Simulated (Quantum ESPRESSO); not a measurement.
## AlAs (F-43m): phonons by level of theory

Wanted: the same phonon run on AlAs (F-43m) at several levels.

Program: Quantum ESPRESSO 7.5. Level of theory: DFT LDA, scalar-relativistic, plane waves, GBRV ultrasoft pseudopotentials. Results are calculated unless marked as measured.

Most raw output is cut from this account.

## 1. Starting point

The structure is cubic, space group F-43m (No. 216). The conventional cell has a = 5.661 Å, b = 5.661 Å, c = 5.661 Å, α = 90.00°, β = 90.00°, γ = 90.00°. Al has 4 As at 2.45 Å nearest. As has 4 Al at 2.45 Å nearest. Farther neighbours are not listed.

## 2. A probe with smearing

A cheap run with smearing and empty bands tells whether the crystal has a gap, which decides between fixed occupations and smearing later on.

File probe.in:

```
&CONTROL
  calculation = 'scf'
  prefix      = 'x'
  outdir      = './tmp'
  pseudo_dir  = './pseudo'
  tprnfor     = .true.
  tstress     = .true.
  verbosity   = 'high'
/
&SYSTEM
  ibrav       = 0
  nat         = 2
  ntyp        = 2
  ecutwfc     = 40.0
  ecutrho     = 240.0
  occupations = 'smearing'
  smearing    = 'gaussian'
  degauss     = 0.01
/
&ELECTRONS
  conv_thr         = 1.0d-07
  mixing_beta      = 0.7
  electron_maxstep = 100
/
ATOMIC_SPECIES
 Al     26.9815  Al.upf
 As     74.9216  As.upf
CELL_PARAMETERS angstrom
     0.000000000    2.830400000    2.830400000
     2.830400000    0.000000000    2.830400000
     2.830400000    2.830400000    0.000000000
ATOMIC_POSITIONS crystal
 Al     0.000000000   0.000000000   0.000000000
 As     0.250000000   0.250000000   0.250000000
K_POINTS automatic
 6 6 6 0 0 0
```

Command:

```console
$ OMP_NUM_THREADS=1 mpirun -n 4 pw.x -nk 4 -in probe.in > probe.out
```

Run time: 1.7 s. Hardware: 4 MPI ranks of Arm Neoverse V1, shared host.

Numbers from this step:

```
volume per atom   : 22.67 Å³
pressure          : -0.953 GPa
gap on the k-mesh : 1.327 eV
```

A gap of 1.3 eV opens on this mesh, so the crystal is taken as an insulator; the start stands at -0.95 GPa.

## 3. Relaxation

The relaxation runs at a cutoff a fifth above that of the response, since stress converges more slowly with the basis than frequencies do. Forces and stress are brought to rest with tight thresholds.

File relax.in:

```
&CONTROL
  calculation   = 'vc-relax'
  prefix        = 'x'
  outdir        = './tmp'
  pseudo_dir    = './pseudo'
  tprnfor       = .true.
  tstress       = .true.
  forc_conv_thr = 2.0d-05
  etot_conv_thr = 1.0d-07
  nstep         = 40
/
&SYSTEM
  ibrav       = 0
  nat         = 2
  ntyp        = 2
  ecutwfc     = 48
  ecutrho     = 288.0
  occupations = 'fixed'
  nbnd        = 6
/
&ELECTRONS
  conv_thr         = 1.0d-11
  mixing_beta      = 0.7
  electron_maxstep = 100
/
&IONS
/
&CELL
  press_conv_thr = 0.2
/
ATOMIC_SPECIES
 Al     26.9815  Al.upf
 As     74.9216  As.upf
CELL_PARAMETERS angstrom
     0.000000000    2.830400000    2.830400000
     2.830400000    0.000000000    2.830400000
     2.830400000    2.830400000    0.000000000
ATOMIC_POSITIONS crystal
 Al     0.000000000   0.000000000   0.000000000
 As     0.250000000   0.250000000   0.250000000
K_POINTS automatic
 8 8 8 0 0 0
```

Command:

```console
$ OMP_NUM_THREADS=1 mpirun -n 4 pw.x -nk 4 -in relax.in > relax.out
```

Wall time 15 s (4 MPI ranks); 61 s of CPU time.

The steps of the relaxation:

| step | energy less that of the first step (eV) | largest force (eV/Å) | pressure (GPa) | volume (Å³) |
| --- | --- | --- | --- | --- |
| 1 | 0.0000 | 0.0000 | -0.96 | 45.35 |
| 2 | -0.0011 | 0.0000 | -0.61 | 45.13 |
| 3 | -0.0018 | 0.0000 | -0.06 | 44.80 |
| 4 | -0.0018 | 0.0000 | 0.00 | 44.76 |
| 5 | -0.0018 | 0.0000 | 0.00 | 44.76 |
| 6 | -0.0017 | 0.0000 | 0.00 | 44.76 |

| conventional cell, symmetrised | before | after | change |
| --- | --- | --- | --- |
| a (Å) | 5.661 | 5.636 | -0.4 % |
| b (Å) | 5.661 | 5.636 | -0.4 % |
| c (Å) | 5.661 | 5.636 | -0.4 % |
| volume (Å³/atom) | 22.67 | 22.38 | -1.3 % |

The relaxed structure:

```
CELL_PARAMETERS angstrom
0.00000 2.81806 2.81806
2.81806 0.00000 2.81806
2.81806 2.81806 0.00000
ATOMIC_POSITIONS crystal
Al 0.00000 0.00000 0.00000
As 0.25000 0.25000 0.25000
```

The last row of the table of steps is pw.x's closing run on a basis chosen anew for the final cell, so its energy can jump.

This step gave:

```yaml
volume_per_atom: 22.38 Å³
pressure: 0.001 GPa
gap_on_the_k_mesh: 1.310 eV
```

The volume changes by -1.3 % from the cell with which this run began.

## 4. Ground state

Perturbation theory inherits every error of the wavefunctions, so the threshold is set near the limit of the arithmetic. With a gap, occupations are fixed, which also allows the response to an electric field.

File scf.in:

```
&CONTROL
  calculation = 'scf'
  prefix      = 'x'
  outdir      = './tmp'
  pseudo_dir  = './pseudo'
  tprnfor     = .true.
  tstress     = .true.
/
&SYSTEM
  ibrav       = 0
  nat         = 2
  ntyp        = 2
  ecutwfc     = 40.0
  ecutrho     = 240.0
  occupations = 'fixed'
  nbnd        = 6
/
&ELECTRONS
  conv_thr         = 1.0d-12
  mixing_beta      = 0.7
  electron_maxstep = 100
/
ATOMIC_SPECIES
 Al     26.9815  Al.upf
 As     74.9216  As.upf
CELL_PARAMETERS angstrom
     0.000000000    2.818054961    2.818054961
     2.818054961    0.000000000    2.818054961
     2.818054961    2.818054961    0.000000000
ATOMIC_POSITIONS crystal
 Al     0.000000000   0.000000000   0.000000000
 As     0.250000000   0.250000000   0.250000000
K_POINTS automatic
 8 8 8 0 0 0
```

Command:

```console
$ OMP_NUM_THREADS=1 mpirun -n 4 pw.x -nk 4 -in scf.in > scf.out
```

Elapsed: 2.6 s, on 4 MPI ranks; 10 s of CPU time.

Numbers from this step:

* pressure: -0.007000 GPa

The cell stands at -0.0070 GPa, close enough for phonons.

## 5. Zone-centre response

At q = 0 one unit cell holds all displacements; symmetry groups them into irreducible representations that are solved one by one. The response to a field gives ε∞ and the Born charges, which polar modes need.

File ph.in:

```
phonons
&INPUTPH
  prefix = 'x'
  outdir = './tmp'
  fildyn = 'g.dyn'
  tr2_ph = 1.0d-18
  epsil  = .true.
/
0.000000000000 0.000000000000 0.000000000000
```

Command:

```console
$ OMP_NUM_THREADS=1 mpirun -n 4 ph.x -nk 4 -in ph.in > ph.out
```

Run time: 26 s. Hardware: 4 MPI ranks; 1.7 min of CPU time.

Read from the output:

```
miss of the charge sum rule                                       : 0.08310 e
largest acoustic frequency at the zone centre before the sum rule : -6.62 cm⁻¹
highest optical zone-centre mode (no LO-TO term)                  : 360.0 cm⁻¹
lowest optical zone-centre mode                                   : 360.0 cm⁻¹
mean high-frequency dielectric constant                           : 10.08
largest Born charge in size (third of the trace)                  : 2.197 e
```

Born charge (rows field, columns displacement), before the sum rule (e), principal values of the symmetric part by kind of site:

| atom | atoms with these values | low | middle | high | mean |
| --- | --- | --- | --- | --- | --- |
| Al1 | 1 | 2.11 | 2.11 | 2.11 | 2.11 |
| As2 | 1 | -2.20 | -2.20 | -2.20 | -2.20 |

In full for Al1:

```
2.11 0.00 0.00
0.00 2.11 0.00
0.00 0.00 2.11
```

High-frequency dielectric tensor:

```
10.08  0.00  0.00
 0.00 10.08  0.00
 0.00  0.00 10.08
```

The acoustic modes at Γ come out as far as 6.6 cm⁻¹ from zero, where they should vanish, a small numerical error; the Born charges miss their sum rule by 0.083 e, too much: mesh or cutoff is short for the field response.

## 6. Modes with the sum rule

A rigid shift of the crystal must cost nothing, but grids and finite bases break this; the acoustic sum rule is imposed before the matrix is diagonalised again. With Born charges the intensities follow, and the static dielectric tensor.

File dynmat.in:

```
&INPUT
  fildyn = 'g.dyn'
  asr    = 'simple'
  fileig = 'dynmat.eig'
  lperm  = .true.
/
```

Command:

```console
$ dynmat.x -in dynmat.in > dynmat.out
```

Wall time 0.46 s (1 thread).

This step gave:

| Quantity | Value |
| --- | --- |
| highest optical zone-centre mode (no LO-TO term) | 360.1 cm⁻¹ |
| lowest optical zone-centre mode | 360.1 cm⁻¹ |
| mean static dielectric constant | 12.07 |

Unit eigenvectors of the mass-weighted matrix after the sum rule; no LO-TO term. The modes at Γ (shares of kinetic energy by element, %):

| mode | frequency (cm⁻¹) | symmetry | Al % | As % |
| --- | --- | --- | --- | --- |
| 1 | 0.0 | acoustic | 26 | 74 |
| 2 | 0.0 | acoustic | 26 | 74 |
| 3 | 0.0 | acoustic | 26 | 74 |
| 4 | 360.1 | T2 | 74 | 26 |
| 5 | 360.1 | T2 | 74 | 26 |
| 6 | 360.1 | T2 | 74 | 26 |

Displacements in mode 4 (360.1 cm⁻¹), the largest set to 1:
```
Al1  0.00  1.00  0.00
As2  0.00 -0.36  0.00
```

Degenerate modes summed, no LO-TO term. Lines of the infrared spectrum (strongest = 100):

| position (cm⁻¹) | lines merged | label | IR intensity, relative |
| --- | --- | --- | --- |
| 360 | 3 | T2 | 100 |

Static dielectric tensor (ions relaxed, fixed cell):

```
12.07  0.00  0.00
 0.00 12.07  0.00
 0.00  0.00 12.07
```

The rule moves no optical mode by more than 0.1 cm⁻¹.

## 7. Modes along a direction of q (1 0 0)

A longitudinal polar mode sets up a macroscopic field that stiffens it; the term hangs on the direction from which q goes to zero.

File dynmat.in:

```
&INPUT
  fildyn = 'g.dyn'
  asr    = 'simple'
  fileig = 'dynmat.eig'
  q(1)   = 1.0
  q(2)   = 0.0
  q(3)   = 0.0
/
```

Command:

```console
$ dynmat.x -in dynmat.in > dynmat.out
```

Elapsed: 0.45 s, on 1 thread.

This step gave:

| Property | Result |
| --- | --- |
| highest mode moved by the LO-TO term | 393.9 cm⁻¹ |

Zone-centre frequencies as printed; negative means imaginary. Modes:

| mode | frequency (cm⁻¹) |
| --- | --- |
| 1 | 0 |
| 2 | 0 |
| 3 | 0 |
| 4 | 360.1 |
| 5 | 360.1 |
| 6 | 393.9 |

The field moves one mode, from 360 to 394 cm⁻¹; the others stay.

## 8. Relaxing the cell and atoms, PBE, GBRV ultrasoft

Each level has its own equilibrium cell, and frequencies belong to that cell.

The potential files change with the level, under the same file names as before.

This step: DFT PBE, scalar-relativistic, plane waves, GBRV ultrasoft pseudopotentials (Quantum ESPRESSO 7.5).

Edit relax.in of step 3 so:

```diff
@@ -34,5 +34,5 @@
 CELL_PARAMETERS angstrom
-     0.000000000    2.830400000    2.830400000
-     2.830400000    0.000000000    2.830400000
-     2.830400000    2.830400000    0.000000000
+     0.000000000    2.818054961    2.818054961
+     2.818054961    0.000000000    2.818054961
+     2.818054961    2.818054961    0.000000000
 ATOMIC_POSITIONS crystal
```

Command:

```console
$ OMP_NUM_THREADS=1 mpirun -n 4 pw.x -nk 4 -in relax.in > relax.out
```

Elapsed: 19 s, on 4 MPI ranks; 76 s of CPU time.

Step by step:

| step | energy less that of the first step (eV) | largest force (eV/Å) | pressure (GPa) | volume (Å³) |
| --- | --- | --- | --- | --- |
| 1 | 0.0000 | 0.0000 | 3.87 | 44.76 |
| 2 | -0.0170 | 0.0000 | 2.30 | 45.65 |
| 3 | -0.0263 | 0.0000 | 0.72 | 46.64 |
| 4 | -0.0274 | 0.0000 | 0.04 | 47.10 |
| 5 | -0.0274 | 0.0000 | 0.00 | 47.13 |
| 6 | -0.0274 | 0.0000 | 0.00 | 47.13 |
| 7 | -0.0275 | 0.0000 | 0.00 | 47.13 |

| conventional cell, symmetrised | before | after | change |
| --- | --- | --- | --- |
| a (Å) | 5.636 | 5.734 | +1.7 % |
| b (Å) | 5.636 | 5.734 | +1.7 % |
| c (Å) | 5.636 | 5.734 | +1.7 % |
| volume (Å³/atom) | 22.38 | 23.56 | +5.3 % |

The relaxed structure:

```xyz
2
Lattice="0.0000 2.8669 2.8669 2.8669 0.0000 2.8669 2.8669 2.8669 0.0000" Properties=species:S:1:pos:R:3 pbc="T T T"
Al    0.0000    0.0000    0.0000
As    1.4335    1.4335    1.4335
```

This step gave:

```yaml
volume_per_atom: 23.56 Å³
pressure: -0.002 GPa
gap_on_the_k_mesh: 1.495 eV
```

The volume changes by +5.3 % from the cell with which this run began.

## 9. Ground state, PBE, GBRV ultrasoft

Edit scf.in of step 4 so:

```diff
@@ -26,5 +26,5 @@
 CELL_PARAMETERS angstrom
-     0.000000000    2.818054961    2.818054961
-     2.818054961    0.000000000    2.818054961
-     2.818054961    2.818054961    0.000000000
+     0.000000000    2.866930169    2.866930169
+     2.866930169    0.000000000    2.866930169
+     2.866930169    2.866930169    0.000000000
 ATOMIC_POSITIONS crystal
```

Command:

```console
$ OMP_NUM_THREADS=1 mpirun -n 4 pw.x -nk 4 -in scf.in > scf.out
```

Wall time 3.1 s (4 MPI ranks); 12 s of CPU time.

This step gave:

| Quantity | Value |
| --- | --- |
| pressure | -0.006000 GPa |

## 10. Linear response at Γ, PBE, GBRV ultrasoft

It starts from a fresh copy of the ground state of step 9.

ph.in is that of step 5.

Command:

```console
$ OMP_NUM_THREADS=1 mpirun -n 4 ph.x -nk 4 -in ph.in > ph.out
```

Elapsed: 30 s, on 4 MPI ranks; 1.9 min of CPU time.

This step gave:

| Property | Result |
| --- | --- |
| miss of the charge sum rule | 0.07657 e |
| largest acoustic frequency at the zone centre before the sum rule | -3.01 cm⁻¹ |
| highest optical zone-centre mode (no LO-TO term) | 346.5 cm⁻¹ |
| lowest optical zone-centre mode | 346.5 cm⁻¹ |
| mean high-frequency dielectric constant | 10.14 |
| largest Born charge in size (third of the trace) | 2.215 e |

Born charge (rows field, columns displacement), before the sum rule (e), principal values of the symmetric part by kind of site:

| atom | atoms with these values | low | middle | high | mean |
| --- | --- | --- | --- | --- | --- |
| Al1 | 1 | 2.14 | 2.14 | 2.14 | 2.14 |
| As2 | 1 | -2.21 | -2.21 | -2.21 | -2.21 |

In full for Al1:

```
2.14 0.00 0.00
0.00 2.14 0.00
0.00 0.00 2.14
```

The acoustic modes at Γ come out as far as 3.0 cm⁻¹ from zero, where they should vanish, a small numerical error; the Born charges miss their sum rule by 0.077 e, too much: mesh or cutoff is short for the field response.

## 11. Zone-centre analysis, PBE, GBRV ultrasoft

File dynmat.in:

```
&INPUT
  fildyn = 'g.dyn'
  asr    = 'simple'
  fileig = 'dynmat.eig'
  lperm  = .true.
/
```

Command:

```console
$ dynmat.x -in dynmat.in > dynmat.out
```

Elapsed: 0.45 s, on 1 thread.

Read from the output:

* mean static dielectric constant: 12.21

Unit eigenvectors of the mass-weighted matrix after the sum rule; no LO-TO term. The modes at Γ (shares of kinetic energy by element, %):

| mode | frequency (cm⁻¹) | symmetry | Al % | As % |
| --- | --- | --- | --- | --- |
| 1 | 0.0 | acoustic | 26 | 74 |
| 2 | 0.0 | acoustic | 26 | 74 |
| 3 | 0.0 | acoustic | 26 | 74 |
| 4 | 346.5 | T2 | 74 | 26 |
| 5 | 346.5 | T2 | 74 | 26 |
| 6 | 346.5 | T2 | 74 | 26 |

With PBE and GBRV ultrasoft the highest optical mode lies at 347 cm⁻¹, -3.8 % from the first level, in a cell 5.3 % larger.

## 12. Check by a frozen phonon, PBE, GBRV ultrasoft

The atoms are moved along one mode, by 0.015 Å at most in any Cartesian component, and the restoring forces give its frequency without the response code: a check of the response kernel of this functional.

frozen.in, as its differences from scf.in of step 9:

```diff
@@ -6,3 +6,2 @@
   tprnfor     = .true.
-  tstress     = .true.
 /
@@ -18,3 +17,3 @@
 &ELECTRONS
-  conv_thr         = 1.0d-12
+  conv_thr         = 1.0d-11
   mixing_beta      = 0.7
@@ -30,4 +29,4 @@
 ATOMIC_POSITIONS crystal
- Al     0.000000000   0.000000000   0.000000000
- As     0.250000000   0.250000000   0.250000000
+ Al     0.002616039  -0.002616039   0.002616039
+ As     0.249057873   0.250942127   0.249057873
 K_POINTS automatic
```

Command:

```console
$ OMP_NUM_THREADS=1 mpirun -n 4 pw.x -nk 4 -in frozen.in > frozen.out
```

It took 4.9 s on 4 MPI ranks; 19 s of CPU time.

This step gave:

| Quantity | Value |
| --- | --- |
| gap on the k-mesh | 1.437 eV |
| frequency from the forces | 346.5 cm⁻¹ |
| frequency from linear response | 346.5 cm⁻¹ |

The forces give 346.5 cm⁻¹ against 346.5 cm⁻¹ from linear response after the sum rule.

## 13. Modes along a direction of q (0 0 1)

File dynmat.in:

```
&INPUT
  fildyn = 'g.dyn'
  asr    = 'simple'
  fileig = 'dynmat.eig'
  q(1)   = 0.0
  q(2)   = 0.0
  q(3)   = 1.0
/
```

Command:

```console
$ dynmat.x -in dynmat.in > dynmat.out
```

Elapsed: 0.46 s, on 1 thread.

This step gave:

```yaml
highest_mode_moved_by_the_lo_to_term: 380.4 cm⁻¹
```

Zone-centre frequencies as printed; negative means imaginary. Modes:

| mode | frequency (cm⁻¹) |
| --- | --- |
| 1 | 0 |
| 2 | 0 |
| 3 | 0 |
| 4 | 346.5 |
| 5 | 346.5 |
| 6 | 380.4 |

The field moves one mode, from 346 to 380 cm⁻¹; the others stay.

## 14. Relaxing the cell and atoms, PBEsol, GBRV ultrasoft

The potential files change with the level, under the same file names as before.

This step: DFT PBEsol, scalar-relativistic, plane waves, GBRV ultrasoft pseudopotentials (Quantum ESPRESSO 7.5).

relax.in is that of step 8.

Command:

```console
$ OMP_NUM_THREADS=1 mpirun -n 4 pw.x -nk 4 -in relax.in > relax.out
```

It took 17 s on 4 MPI ranks; 69 s of CPU time.

Relaxation path:

| step | energy less that of the first step (eV) | largest force (eV/Å) | pressure (GPa) | volume (Å³) |
| --- | --- | --- | --- | --- |
| 1 | 0.0000 | 0.0000 | 1.75 | 44.76 |
| 2 | -0.0035 | 0.0000 | 1.06 | 45.16 |
| 3 | -0.0054 | 0.0000 | 0.32 | 45.60 |
| 4 | -0.0056 | 0.0000 | 0.01 | 45.80 |
| 5 | -0.0056 | 0.0000 | 0.00 | 45.80 |
| 6 | -0.0057 | 0.0000 | 0.00 | 45.80 |

| conventional cell, symmetrised | before | after | change |
| --- | --- | --- | --- |
| a (Å) | 5.636 | 5.680 | +0.8 % |
| b (Å) | 5.636 | 5.680 | +0.8 % |
| c (Å) | 5.636 | 5.680 | +0.8 % |
| volume (Å³/atom) | 22.38 | 22.90 | +2.3 % |

The relaxed structure:

```xyz
2
Lattice="0.0000 2.8398 2.8398 2.8398 0.0000 2.8398 2.8398 2.8398 0.0000" Properties=species:S:1:pos:R:3 pbc="T T T"
Al    0.0000    0.0000    0.0000
As    1.4199    1.4199    1.4199
```

Read from the output:

```yaml
volume_per_atom: 22.90 Å³
pressure: -0.001 GPa
gap_on_the_k_mesh: 1.333 eV
```

The volume changes by +2.3 % from the cell with which this run began.

(Continued in part 2 of 2.)

[Host names and launcher messages were left out of these logs when they were recorded.]

[Logs are printed without paths, hosts, clocks, repeated set-up lines and the standing remarks that a program may print on its own settings, such as how far it seeks lower states.]

[Hosts, paths, dates, database ids (printed as entryN), source tags and the programs' standing remarks are cut or masked in the printed files.]
